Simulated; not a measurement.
# CaI2 (model structure) sheet: optical absorption

Wanted: the polarisability per area and the absorbance of a CaI2 (model structure) sheet. The cell was made here by substitution or stacking, whether or not such a phase is known.

Calculated with an electronic-structure code; DFT, PBE, plane-wave PAW, default files, scalar-relativistic, independent-particle optical response without local fields.

## Step 1: The starting structure

The cell holds 3 atoms: 2 I and 1 Ca. Its edges and angles: a = 4.451 Å, b = 4.451 Å, c = 31.197 Å, α = 90.0°, β = 90.0°, γ = 120.0°. All Mg replaced by Ca in a single layer of MgI2. Vacuum lies along c. The height across the vacuum is the one that the program set for its solve, not the one typed.

## Step 2: Relaxation

Spectra hang on bond lengths, so the cell is first brought to its minimum.

This step: DFT, PBE, plane-wave PAW, default files, scalar-relativistic, relaxation.

The input, input.yaml:

```yaml
crystal:
  lattice:
    - [4.45124105, 0.0, 0.0]
    - [-2.22562053, 3.85488783, 0.0]
    - [0.0, 0.0, 19.44]
  atoms:
    - { symbol: I, position: [0.0, 0.0, 0.59512901] }
    - { symbol: I, position: [0.66666667, 0.33333333, 0.40487099] }
    - { symbol: Ca, position: [0.33333333, 0.66666667, 0.5] }
  periodic: [true, true, false]
kpoints:
  mp_grid: { grid: [7, 7, 1] }
scf:
  occupations: { method: fermi_dirac, width: 0.05 }
hamiltonian:
  xc: pbe
  pseudopotentials: { kind: paw }
output:
  forces: true
  stress: true
relax:
  f_tol: 0.02
  max_steps: 50
  cell: {}
```

Launch:

```bash
$ dft run input.yaml --threads 4 --pin off --max-ram 8192MiB --backend cpu --events-out ev --progress --plain --runs-dir out
```

Numbers of over 12 decimals in the logs are rounded to 6 here.

The program printed:

```text
Warning: crystal.periodic: the lattice vector that does not repeat stood 0.000° off the slab's normal, 19.440 Å along it as the deck builds it. The run solves the slab on a vector along the normal, 31.197 Å long, with every atom where it was (on the deck's vector they left 15.74 Å outside them, and the widest stretch free of ions among them is 1.85 Å). A fractional position that the run reports is one of the run's ce [...]
crystal.periodic: the lattice vector that does not repeat stood 0.000° off the slab's normal, 19.440 Å along it as the deck builds it. The run solves the slab on a vector along the normal, 31.197 Å long, with every atom where it was (on the deck's vector they left 15.74 Å outside them, and the widest stretch free of ions among them is 1.85 Å). A fractional position that the run reports is one of the run's cell, which [...]
Engine: dft, aarch64-unknown-linux-gnu
Pseudopotentials: kind: paw
Pseudopotential: I, paw, valence charge 17, recommended cutoff 420 eV (normal), I.paw
Pseudopotential: Ca, paw, valence charge 10, recommended cutoff 420 eV (normal), Ca.paw
Functional definition: PBE
  parameter kappa = 0.804
  parameter beta = 0.066725
  exchange = pbe_x(kappa = kappa, mu = beta*pi^2/3)
  correlation = pbe_c(beta = beta)
Crystal: 3 atoms, lattice volume = 535.314 Å³
Basis set: ecut = 420 eV, 10515 PW (Γ), exchange–correlation on 60×60×432 points (8 copies of the dense FFT grid, shifted against one another)
Bands: 27, of which v1, the nominal top of the filled ones, is band 22 counted from 1 (21 counted from 0)
Symmetry: 12 space group operations
Space group: P-3m1 (ITA 164), of the structure as read, at distance tolerance 8.1e-5 Å
k-points: 8 of 49
Non-local potential: I, projectors of the file, l = 0: 2, l = 1: 2, l = 2: 2, l = 3: 2
Non-local potential: Ca, projectors of the file, l = 0: 3, l = 1: 2, l = 2: 2
PAW form: soft (Blöchl's): semilocal exchange-correlation on the pseudo side does not see the compensation charge
PAW one-centre angular grid: I, 590 points (default); XC on 64 Gauss nodes
PAW one-centre angular grid: Ca, 110 points (default); XC on 64 Gauss nodes
Initial density: superposition of atomic densities (neutral atoms: chi_scale 0, normalization atom), corrected by the library's trained network
Initial wavefunctions: pseudopotential atomic-orbital guess
Functional: x = pbe(κ = 0.804, μ = 0.219515), c = pbe(β = 0.066725)
SCF iter   1: F=—  HF=-16847.598489 eV  |F-HF|=—  |Δ(HF+E_count)|=         —  Δρ=3.72e-4  dr2=1.62e-3  ethr=1.77e-3  ⟨swp⟩=20.2  Hψ=2040  notcnv=0
preconditioner: auto → Resta (q_TF=auto, 1.799 Å⁻¹)  ε∞=1.6  [insulator: Δε(μ)=3.730 eV  Ē_g=8.647 eV  σ=0.050 eV  W_gap=1.00  n_scr=58 (ndim 8)  ℏωp=6.4 eV  f_vac=0.758  D(μ)=0.00/eV (n_scr^D=0)  ε∞_Penn≈1.6  vacuum switching on, ρ_ref=5.4e-3 e/Å³]
SCF iter   2: F=—  HF=-16847.599355 eV  |F-HF|=—  |Δ(HF+E_count)|=   8.66e-4  Δρ=1.64e-4  dr2=1.90e-4  ethr=3.68e-6  ⟨swp⟩=3.4  Hψ=559  notcnv=0  defer=7
SCF iter   3: F=—  HF=-16847.599662 eV  |F-HF|=—  |Δ(HF+E_count)|=   3.07e-4  Δρ=8.38e-5  dr2=4.50e-5  ethr=4.31e-7  ⟨swp⟩=3.9  Hψ=442  notcnv=0  defer=7
SCF iter   4: F=—  HF=-16847.599946 eV  |F-HF|=—  |Δ(HF+E_count)|=   2.84e-4  Δρ=1.91e-5  dr2=2.51e-6  ethr=1.02e-7  ⟨swp⟩=3.1  Hψ=333  notcnv=0  defer=7
SCF iter   5: F=—  HF=-16847.599948 eV  |F-HF|=—  |Δ(HF+E_count)|=   2.11e-6  Δρ=6.57e-6  dr2=1.75e-7  ethr=5.71e-9  ⟨swp⟩=3.2  Hψ=399  notcnv=0  defer=7
SCF iter   6: F=-16847.599948 eV  HF=-16847.599948 eV  |F-HF|=6.09e-8  |Δ(HF+E_count)|=   4.18e-7  Δρ=1.68e-6  dr2=1.58e-8  ethr=2.27e-10  ⟨swp⟩=6.0  Hψ=837  notcnv=0
SCF 1 converged in 6 iterations: F = -16847.599948 eV  dr2 = 1.58e-8
  greatest PAW one-centre occupation: 0.999 electrons in one spin orbital (limit 2), on the I atom at site 1 (counted from 0), in its partial waves of l = 2
relax step   1: F+E_penalty+E_count = -16847.59994849 eV  Δ(F+E_penalty+E_count) = +0.000e0 eV  max|allowed force component| = 1.530e-1 eV/Å  Δτ_max = 0.0000 Å  P = +0.195 N/m  Ω = 535.314 Å³  fix = [c, alpha, beta]  reactions: c +0.000 N/m  (6 SCF iters, dr2 threshold 1.00e-7 eV, accepted)
Crystal: 3 atoms, lattice volume = 543.688 Å³
Basis set: ecut = 420 eV, 10671 PW (Γ), exchange–correlation on 60×60×432 points (8 copies of the dense FFT grid, shifted against one another)
Initial density: handed on by an earlier stage of this run
Initial wavefunctions: those handed on with the density
iter 1 solved again at ethr=2.06e-5 eV; its pass at ethr=3.10e-3 eV (dr2=9.08e-3 eV) is discarded
SCF iter   1: F=—  HF=-16847.613970 eV  |F-HF|=—  |Δ(HF+E_count)|=         —  Δρ=1.02e-3  dr2=8.60e-3  ethr=2.06e-5  ⟨swp⟩=3.1  Hψ=1632  notcnv=0
preconditioner: auto → Resta (q_TF=auto, 1.794 Å⁻¹)  ε∞=1.5  [insulator: Δε(μ)=3.828 eV  Ē_g=8.690 eV  σ=0.050 eV  W_gap=1.00  n_scr=58 (ndim 8)  ℏωp=6.4 eV  f_vac=0.763  D(μ)=0.00/eV (n_scr^D=0)  ε∞_Penn≈1.5  vacuum switching on, ρ_ref=5.5e-3 e/Å³]
SCF iter   2: F=—  HF=-16847.612433 eV  |F-HF|=—  |Δ(HF+E_count)|=   1.54e-3  Δρ=4.62e-4  dr2=1.20e-3  ethr=1.95e-5  ⟨swp⟩=4.0  Hψ=480  notcnv=0
SCF iter   3: F=—  HF=-16847.612249 eV  |F-HF|=—  |Δ(HF+E_count)|=   1.84e-4  Δρ=2.59e-4  dr2=2.47e-4  ethr=2.74e-6  ⟨swp⟩=3.2  Hψ=376  notcnv=0
SCF iter   4: F=—  HF=-16847.612412 eV  |F-HF|=—  |Δ(HF+E_count)|=   1.64e-4  Δρ=1.08e-4  dr2=5.14e-5  ethr=5.61e-7  ⟨swp⟩=1.8  Hψ=247  notcnv=0
SCF iter   5: F=—  HF=-16847.612413 eV  |F-HF|=—  |Δ(HF+E_count)|=   2.41e-7  Δρ=2.24e-5  dr2=2.02e-6  ethr=1.17e-7  ⟨swp⟩=2.0  Hψ=287  notcnv=0
SCF iter   6: F=-16847.612413 eV  HF=-16847.612413 eV  |F-HF|=2.45e-8  |Δ(HF+E_count)|=   3.27e-7  Δρ=2.67e-6  dr2=4.31e-8  ethr=6.82e-10  ⟨swp⟩=6.6  Hψ=893  notcnv=0
SCF 2 converged in 6 iterations: F = -16847.612413 eV  dr2 = 4.31e-8
relax step   2: F+E_penalty+E_count = -16847.61241309 eV  Δ(F+E_penalty+E_count) = -1.246e-2 eV  max|allowed force component| = 4.002e-2 eV/Å  Δτ_max = 0.0706 Å  P = +0.364 N/m  Ω = 543.688 Å³  energy of the carried Pulay correction = -1.415e-4 eV  fix = [c, alpha, beta]  reactions: c +0.000 N/m  (6 SCF iters, dr2 threshold 3.00e-7 eV, accepted)
Crystal: 3 atoms, lattice volume = 548.041 Å³
Basis set: ecut = 420 eV, 10731 PW (Γ), exchange–correlation on 60×60×432 points (8 copies of the dense FFT grid, shifted against one another)
iter 1 solved again at ethr=4.32e-7 eV; its pass at ethr=3.10e-3 eV (dr2=1.90e-4 eV) is discarded
SCF iter   1: F=—  HF=-16847.614542 eV  |F-HF|=—  |Δ(HF+E_count)|=         —  Δρ=1.06e-4  dr2=2.19e-4  ethr=4.32e-7  ⟨swp⟩=4.9  Hψ=1675  notcnv=0
preconditioner: auto → Resta (q_TF=auto, 1.792 Å⁻¹)  ε∞=1.5  [insulator: Δε(μ)=3.911 eV  Ē_g=8.726 eV  σ=0.050 eV  W_gap=1.00  n_scr=58 (ndim 8)  ℏωp=6.3 eV  f_vac=0.764  D(μ)=0.00/eV (n_scr^D=0)  ε∞_Penn≈1.5  vacuum switching on, ρ_ref=5.5e-3 e/Å³]
SCF iter   2: F=—  HF=-16847.614498 eV  |F-HF|=—  |Δ(HF+E_count)|=   4.44e-5  Δρ=5.98e-5  dr2=3.65e-5  ethr=4.32e-7  ⟨swp⟩=2.9  Hψ=342  notcnv=0
SCF iter   3: F=—  HF=-16847.614646 eV  |F-HF|=—  |Δ(HF+E_count)|=   1.49e-4  Δρ=2.99e-5  dr2=6.53e-6  ethr=8.30e-8  ⟨swp⟩=3.0  Hψ=348  notcnv=0
SCF iter   4: F=—  HF=-16847.614648 eV  |F-HF|=—  |Δ(HF+E_count)|=   1.42e-6  Δρ=8.44e-6  dr2=5.57e-7  ethr=1.48e-8  ⟨swp⟩=2.1  Hψ=283  notcnv=0
SCF iter   5: F=-16847.614648 eV  HF=-16847.614648 eV  |F-HF|=2.77e-8  |Δ(HF+E_count)|=   2.20e-7  Δρ=1.63e-6  dr2=1.49e-8  ethr=4.00e-10  ⟨swp⟩=6.5  Hψ=853  notcnv=0
SCF 3 converged in 5 iterations: F = -16847.614648 eV  dr2 = 1.49e-8
relax step   3: F+E_penalty+E_count = -16847.61464809 eV  Δ(F+E_penalty+E_count) = -2.235e-3 eV  max|allowed force component| = 2.783e-2 eV/Å  Δτ_max = 0.0050 Å  P = +0.245 N/m  Ω = 548.041 Å³  energy of the carried Pulay correction = -2.142e-4 eV  fix = [c, alpha, beta]  reactions: c +0.000 N/m  (5 SCF iters, dr2 threshold 1.76e-7 eV, accepted)
[...]
relax step   4: F+E_penalty+E_count = -16847.61648230 eV  Δ(F+E_penalty+E_count) = -1.834e-3 eV  max|allowed force component| = 7.542e-4 eV/Å  Δτ_max = 0.0095 Å  P = +0.009 N/m  Ω = 557.006 Å³  energy of the carried Pulay correction = -3.621e-4 eV  fix = [c, alpha, beta]  reactions: c +0.000 N/m  (5 SCF iters, dr2 threshold 8.01e-8 eV, accepted)
Basis set: ecut = 420 eV, 10923 PW (Γ), exchange–correlation on 64×64×432 points (8 copies of the dense FFT grid, shifted against one another)
Initial wavefunctions: pseudopotential atomic-orbital guess (no wavefunctions were taken with the density)
iter 1 solved again at ethr=1.53e-5 eV; its pass at ethr=3.10e-3 eV (dr2=6.73e-3 eV) is discarded
SCF iter   1: F=—  HF=-16847.595236 eV  |F-HF|=—  |Δ(HF+E_count)|=         —  Δρ=2.73e-4  dr2=1.26e-5  ethr=1.53e-5  ⟨swp⟩=4.0  Hψ=2451  notcnv=0
eigensolver tolerance schedule: the retry pair's looser diagonalisation over-reported the residual by 533.88 of it (diagonalisation noise at an unbounded share of the residual, at the tolerance the schedule requests for it); recorded, not acted on — ethr = c·dr2/N_el stays at c = 1.0e-1
preconditioner: auto → Resta (q_TF=auto, 1.787 Å⁻¹)  ε∞=1.5  [insulator: Δε(μ)=3.948 eV  Ē_g=8.671 eV  σ=0.050 eV  W_gap=1.00  n_scr=58 (ndim 8)  ℏωp=6.3 eV  f_vac=0.764  D(μ)=0.00/eV (n_scr^D=0)  ε∞_Penn≈1.5  vacuum switching on, ρ_ref=5.5e-3 e/Å³]
SCF iter   2: F=—  HF=-16847.609288 eV  |F-HF|=—  |Δ(HF+E_count)|=   1.41e-2  Δρ=1.37e-4  dr2=3.80e-6  ethr=2.86e-8  ⟨swp⟩=4.0  Hψ=472  notcnv=0
SCF iter   3: F=—  HF=-16847.615021 eV  |F-HF|=—  |Δ(HF+E_count)|=   5.73e-3  Δρ=5.61e-5  dr2=8.35e-7  ethr=8.64e-9  ⟨swp⟩=3.1  Hψ=338  notcnv=0
SCF iter   4: F=—  HF=-16847.616682 eV  |F-HF|=—  |Δ(HF+E_count)|=   1.66e-3  Δρ=1.13e-5  dr2=7.75e-8  ethr=1.90e-9  ⟨swp⟩=4.1  Hψ=495  notcnv=0
SCF iter   5: F=—  HF=-16847.616816 eV  |F-HF|=—  |Δ(HF+E_count)|=   1.34e-4  Δρ=1.33e-6  dr2=2.76e-9  ethr=1.76e-10  ⟨swp⟩=3.8  Hψ=483  notcnv=0
SCF iter   6: F=—  HF=-16847.616821 eV  |F-HF|=—  |Δ(HF+E_count)|=   4.96e-6  Δρ=1.67e-7  dr2=1.35e-10  ethr=6.27e-12  ⟨swp⟩=3.9  Hψ=468  notcnv=0
SCF iter   7: F=-16847.616821 eV  HF=-16847.616821 eV  |F-HF|=4.98e-10  |Δ(HF+E_count)|=   9.39e-8  Δρ=3.29e-8  dr2=8.18e-12  ethr=1.00e-12  ⟨swp⟩=8.9  Hψ=1175  notcnv=0
SCF 5 converged in 7 iterations: F = -16847.616821 eV  dr2 = 8.18e-12
relax step   5: F+E_penalty+E_count = -16847.61682076 eV  Δ(F+E_penalty+E_count) = -3.385e-4 eV  max|allowed force component| = 7.720e-4 eV/Å  Δτ_max = 0.0000 Å  P = +0.007 N/m  Ω = 557.006 Å³  fix = [c, alpha, beta]  reactions: c +0.000 N/m  stress off target by 7.50e-3 N/m on what of the cell is left free  SCF on the basis re-selected at this cell (its energy is not comparable with the rows above)  (7 SCF iters)
basis re-selected at this cell: Δ(F+E_penalty+E_count) = -3.385e-4 eV, ΔP = -0.001 N/m vs the last step (what re-selecting the basis moved, of the pressure what is left beyond the Pulay correction that the steps carried, after the strain that the cell walked since its last selection, with what the two solves' SCF thresholds leave and, on support functions, any second-order correction that the steps lacked; it is no measure of the basis error at this ecutwfc). The dense FFT grid was sized anew with the basis: this SCF ran on 32×32×216 points, the steps before it on 30×30×216, so part of this shift can come from that change (see relax.cell in the input reference). [rest of the remark cut]
SCF converged after 7 iterations
Free energy (F): -16847.616821 eV
Harris-Foulkes:  -16847.616821 eV  (|F-HF|=4.98e-10)
Internal energy: -16847.616821 eV  (E = F + TS)
E sigma→0 (E₀):  -16847.616821 eV
Fermi energy:    -4.781879 eV
--- Per-component energies (eV) ---
  E_band       = -1416.826559
  E_kinetic    = 654.352629
  E_local      = -63053.442459  (includes V_loc(G=0)·N_el)
  E_nonlocal   = -117.196090
  E_hartree    = 31213.666817
  E_xc         = -393.167811
  E_vxc        = -428.057347  (∫ρ·V_xc dr)
  E_paw        = -10492.059732  (= ΣΔE_a)
  E_vpaw       = -899.816969  (= ΣTr[D̂ρ^β])
  E_aug_tail   = -0.000020  (compensation charges beyond the density's cutoff)
  E_ewald      = 25340.229845
  E_smearing   = -0.000000  (= −TS)
  E_closure    = 0.000000  (closes the sum)
  Σ components = -16847.616821   (vs F -16847.616821, Δ=0.00e0)
--- Forces (eV/Å), atoms counted from 1 ---
  atom   1  I      0.00000000     0.00000000     0.00077196
  atom   2  I     -0.00000000    -0.00000000    -0.00077196
  atom   3  Ca     0.00000000    -0.00000000     0.00000000
  max |Σ_I F_I| component: 2.17e-19 eV/Å
--- 2D stress c σ (N/m, compression-positive) ---
        0.007496       0.000000      -0.000000
        0.000000       0.007496      -0.000000
       -0.000000      -0.000000       0.000000
  P = ½ c Tr σ = 0.0075 N/m
--- Relaxed structure (4 steps of the walk, 4 accepted, 1 SCFs on fresh bases) ---
  F+E_penalty+E_count = -16847.61682076 eV   max|allowed force component| = 7.720e-4 eV/Å   (the final SCF, on the basis selected at the relaxed cell)
  cell:  # Å, volume = 557.0060 Å³
    - [4.540531, 2.9446580893015676e-9, 0]
    - [-2.270265, 3.932215, 0]
    - [0, 0, 31.1972318176]
  atoms:
    - { symbol: I, position: [0, 0, 0.368114] }
    - { symbol: I, position: [0.666667, 0.333333, 0.255018] }
    - { symbol: Ca, position: [0.333333, 0.666667, 0.311566] }
```

It took 9.5 s on 4 threads of Arm Neoverse V2, shared host; peak memory 0.82 GiB; 34 s of CPU time.

With the open boundary the program solves in a cell lengthened to 31.2 Å along the normal; volumes below are of that cell.

Relaxation path:

| step | energy less that of the first step (eV) | largest force component (eV/Å) | volume (Å³) |
| --- | --- | --- | --- |
| 1 | 0.0000 | 0.1530 | 535.31 |
| 2 | -0.0125 | 0.0400 | 543.69 |
| 3 | -0.0147 | 0.0278 | 548.04 |
| 4 | -0.0165 | 0.0008 | 557.01 |
| 5* | -0.0169 | 0.0008 | 557.01 |

Relaxation steps marked * repeat the geometry before them on a plane-wave basis chosen anew for their cell, so energy and pressure can jump there.

The run keeps the 12 symmetry operations that it works with, so distortions that break them were not tested.

| cell as run | before | after | change |
| --- | --- | --- | --- |
| a (Å) | 4.451 | 4.541 | +2.0 % |
| b (Å) | 4.451 | 4.541 | +2.0 % |

The atoms that moved most (Å, along periodic axes as changes of fractional coordinates times the final cell, across vacuum about the mean position):

| atom | dx | dy | dz | length |
| --- | --- | --- | --- | --- |
| I2 | 0.000 | 0.000 | 0.085 | 0.085 |
| I1 | 0.000 | 0.000 | -0.085 | 0.085 |

Final coordinates:

```xyz
3
Lattice="4.5405 0.0000 0.0000 -2.2703 3.9322 0.0000 0.0000 0.0000 31.1972" Properties=species:S:1:pos:R:3
I     0.0000    0.0000   11.4842
I     2.2703    1.3107    7.9558
Ca    0.0000    2.6215    9.7200
```

The relaxation ends with a largest force component of 7.7e-4 eV/Å.

## Step 3: Ground state and bands

The self-consistent density comes first; it also tells whether there is a gap, which decides the occupations and the need for a Drude term.

This step: DFT, PBE, plane-wave PAW, default files, scalar-relativistic, ground state.

The cell differs from the one that the last finished run ended in (c 31.197 → 18.530 Å).

The input, input.yaml:

```yaml
crystal:
  lattice:
    - [4.5405305464, 2.9e-09, 0.0]
    - [-2.2702652757, 3.9322147983, 0.0]
    - [0.0, 0.0, 18.53]
  atoms:
    - { symbol: I, position: [0.0, 0.0, 0.5952052484] }
    - { symbol: I, position: [0.6666666667, 0.3333333333, 0.4047947516] }
    - { symbol: Ca, position: [0.3333333333, 0.6666666667, 0.5] }
kpoints:
  mp_grid: { grid: [7, 7, 1] }
  band_path:
    path:
      - [0.0, 0.0, 0.0]
      - [0.5, 0.0, 0.0]
      - [0.33333333, 0.33333333, 0.0]
      - [0.0, 0.0, 0.0]
    npoints: 20
scf:
  occupations: { method: fermi_dirac, width: 0.05 }
  n_extra_bands: 7
hamiltonian:
  xc: pbe
  pseudopotentials: { kind: paw }
output:
  forces: true
  stress: true
  populations: true
  write_bands: true
```

The program printed:

```text
[...]
Crystal: 3 atoms, lattice volume = 330.841 Å³
Basis set: ecut = 420 eV, 6475 PW (Γ), exchange–correlation on 64×64×250 points (8 copies of the dense FFT grid, shifted against one another)
Bands: 29, of which v1, the nominal top of the filled ones, is band 22 counted from 1 (21 counted from 0)
Symmetry: 12 space group operations
[...]
k-points: 8 of 49
[...]
SCF iter   1: F=—  HF=-16847.612156 eV  |F-HF|=—  |Δ(HF+E_count)|=         —  Δρ=5.49e-4  dr2=3.68e-3  ethr=1.77e-3  ⟨swp⟩=13.8  Hψ=1717  notcnv=0
[...]
SCF iter   9: F=-16847.616816 eV  HF=-16847.616816 eV  |F-HF|=1.13e-8  |Δ(HF+E_count)|=   2.49e-8  Δρ=8.68e-7  dr2=1.25e-8  ethr=2.27e-10  ⟨swp⟩=12.4  Hψ=1057  notcnv=0
SCF 1 converged in 9 iterations: F = -16847.616816 eV  dr2 = 1.25e-8
[...]
NSCF: frozen V_eff on 61 k-points
SCF converged after 9 iterations
Free energy (F): -16847.616816 eV
[...]
Internal energy: -16847.616816 eV  (E = F + TS)
E sigma→0 (E₀):  -16847.616816 eV
Fermi energy:    -0.883625 eV
[...]
--- Forces (eV/Å), atoms counted from 1 ---
  atom   1  I     -0.00000000     0.00000000     0.00081828
  atom   2  I      0.00000000    -0.00000000    -0.00081828
  atom   3  Ca     0.00000000     0.00000000     0.00000000
  max |Σ_I F_I| component: 2.89e-19 eV/Å
--- Stress (GPa, compression-positive) ---
        0.004136      -0.000000       0.000000
       -0.000000       0.004136      -0.000000
        0.000000      -0.000000       0.001360
  P = ⅓ Tr σ = 0.0032 GPa (0.032 kbar)
--- Band table (eV; the first three rows and the last of 8) ---
  k-point 0: bands = [... 18 lower, -3.4655, -3.1404, -2.8382, -2.8382, 1.6687, 1.8127, 1.8127, 2.2084, ... 3 higher]
  k-point 1: bands = [... 18 lower, -3.4836, -3.2663, -3.0236, -2.9560, 1.6139, 2.0074, 2.0926, 2.4006, ... 3 higher]
  k-point 2: bands = [... 18 lower, -3.7870, -3.5165, -3.2018, -3.1098, 1.3111, 2.3764, 2.4014, 2.6863, ... 3 higher]
  k-point 7: bands = [... 18 lower, -4.1904, -3.7524, -3.5587, -3.3969, 1.9811, 2.0768, 2.5284, 2.9908, ... 3 higher]
--- Löwdin populations: 3 sites ---
  site symbol       q [e]
     0      I     17.6203
     1      I     17.6203
     2     Ca      8.4554
  spilling = 0.006910 (of n_electrons = 44.000000)
```

Wall time 4.4 s (4 threads); peak memory 0.69 GiB; 17 s of CPU time.

Numbers from this step:

- free energy: -16847.6168 eV
- Fermi energy: -0.8836 eV
- gap by band count: 3.947 eV
- electrons: 44
- symmetry operations: 12
- gap on the k-mesh: 3.947 eV
- gap on the path: 3.921 eV
- least direct gap on the path: 4.409 eV

There is a gap, 3.92 eV on the path, so no carriers' term is needed.

The electronic bands at the labelled points (eV, zero at the Fermi level; v1 is the highest filled band, c1 the lowest empty one):

| point | v4 | v3 | v2 | v1 | c1 | c2 | c3 | c4 |
| --- | --- | --- | --- | --- | --- | --- | --- | --- |
| Γ | -2.58 | -2.26 | -1.96 | -1.96 | 2.55 | 2.70 | 2.70 | 3.09 |
| halfway | -2.83 | -2.63 | -2.25 | -2.18 | 2.27 | 3.19 | 3.19 | 3.46 |
| M | -2.65 | -2.61 | -2.60 | -2.58 | 1.97 | 3.46 | 3.62 | 4.02 |
| halfway | -3.01 | -2.75 | -2.65 | -2.55 | 2.38 | 3.37 | 3.42 | 3.92 |
| K | -3.48 | -2.94 | -2.59 | -2.59 | 2.97 | 3.16 | 3.16 | 4.01 |
| halfway | -2.92 | -2.73 | -2.40 | -2.21 | 2.60 | 2.72 | 3.49 | 3.57 |
| Γ | -2.58 | -2.26 | -1.96 | -1.96 | 2.55 | 2.70 | 2.70 | 3.09 |

[end of part 1 of 2]

[Logs are printed without paths, hosts, clocks, repeated set-up lines and the standing remarks that a program may print on its own settings, such as how far it seeks lower states.]

[Hosts, paths, dates, database ids (printed as entryN), source tags and the programs' standing remarks are cut or masked in the printed files.]
